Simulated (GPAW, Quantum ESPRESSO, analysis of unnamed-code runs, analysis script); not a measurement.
Entries from a set of simulations; values are calculated unless marked as measured.

**Where V_O puts its levels in SnO2 (P4_2/mnm) (Quantum ESPRESSO)**

The cell holds 35 atoms: 12 Sn and 23 O. Cell: a = 6.749 Å, b = 6.749 Å, c = 9.642 Å, α = 90.0°, β = 90.0°, γ = 90.0°. It derives from SnO2 (space group P4_2/mnm). Nearest the centre at fractional (0.500, 0.694, 0.500): Sn16 at 2.15 Å, Sn27 at 2.15 Å, Sn14 at 2.20 Å, O18 at 2.50 Å, O23 at 2.85 Å, O35 at 2.85 Å, O32 at 2.87 Å, O20 at 2.87 Å. The cell carries charge +1.

```yaml
method: Quantum ESPRESSO plane-wave DFT, PBEsol, GBRV 1.5 PBEsol potentials; relaxation of all atoms of a defect supercell at fixed charge in a uniform background (and 2 further levels or steps)
program: Quantum ESPRESSO 7.5 and analysis script
settings_of_one_run: k points one point (1/4, 1/4, 1/4), cutoff 544.228 eV, 157 bands, potential files Sn: sn_pbesol_v1.4.uspp.F.UPF, O: o_pbesol_v1.2.uspp.F.UPF, valence Sn: 14.0, O: 6.0 e, potential kinds Sn: us, O: us, pp set GBRV 1.5 PBEsol, ecut scale 0.9, cell from relaxed with Quantum ESPRESSO at this level in an earlier run
cost: 3 runs, 17 min in all on 8 MPI ranks of Arm Neoverse V2, shared host (the runs of this entry)
notes: The cell carries charge +1 in a uniform background. The program’s warnings: the system is metallic, specify occupations. Of the steps between neighbouring charges, (+2/+1) (1.02 eV) and (+1/0) (1.10 eV) lie outside the gap. Where such a step puts a carrier into a host band, it costs more at these k-points than at the band edge (no band-filling term is applied), and its value means little; where the carrier stays bound, the too small gap or a large relaxation puts the step outside. Keep in mind: one k-point off the zone centre stands for the whole zone; periodic copies of the defect are only 6.7 Å apart; the host was not tested for a distortion of lower energy; PBEsol makes the gap too small and tends to spread out bound carriers; spin–orbit coupling, which can matter with heavy atoms, is left out.
gap_of_the_host: 0.90 eV
formation_energy_at_charge_plus_2_fermi_level_at_the_valence_top_the_exchanged_atoms_from_their_elements: 2.00 eV
```

With Quantum ESPRESSO, V_O has no stable level inside the gap between charges 0 and +2 (the lowest state changes at (+2/+1) 1.02 and (+1/0) 1.10 eV), in a gap of 0.90 eV. The largest correction, 0.377 eV at charge +2, is 0.801 eV from the point charge and -0.425 eV from the shift.

[Logs are printed without paths, hosts, clocks, repeated set-up lines and the standing remarks that a program may print on its own settings, such as how far it seeks lower states.]

[Hosts, paths, dates, database ids (printed as entryN), source tags and the programs' standing remarks are cut or masked in the printed files.]
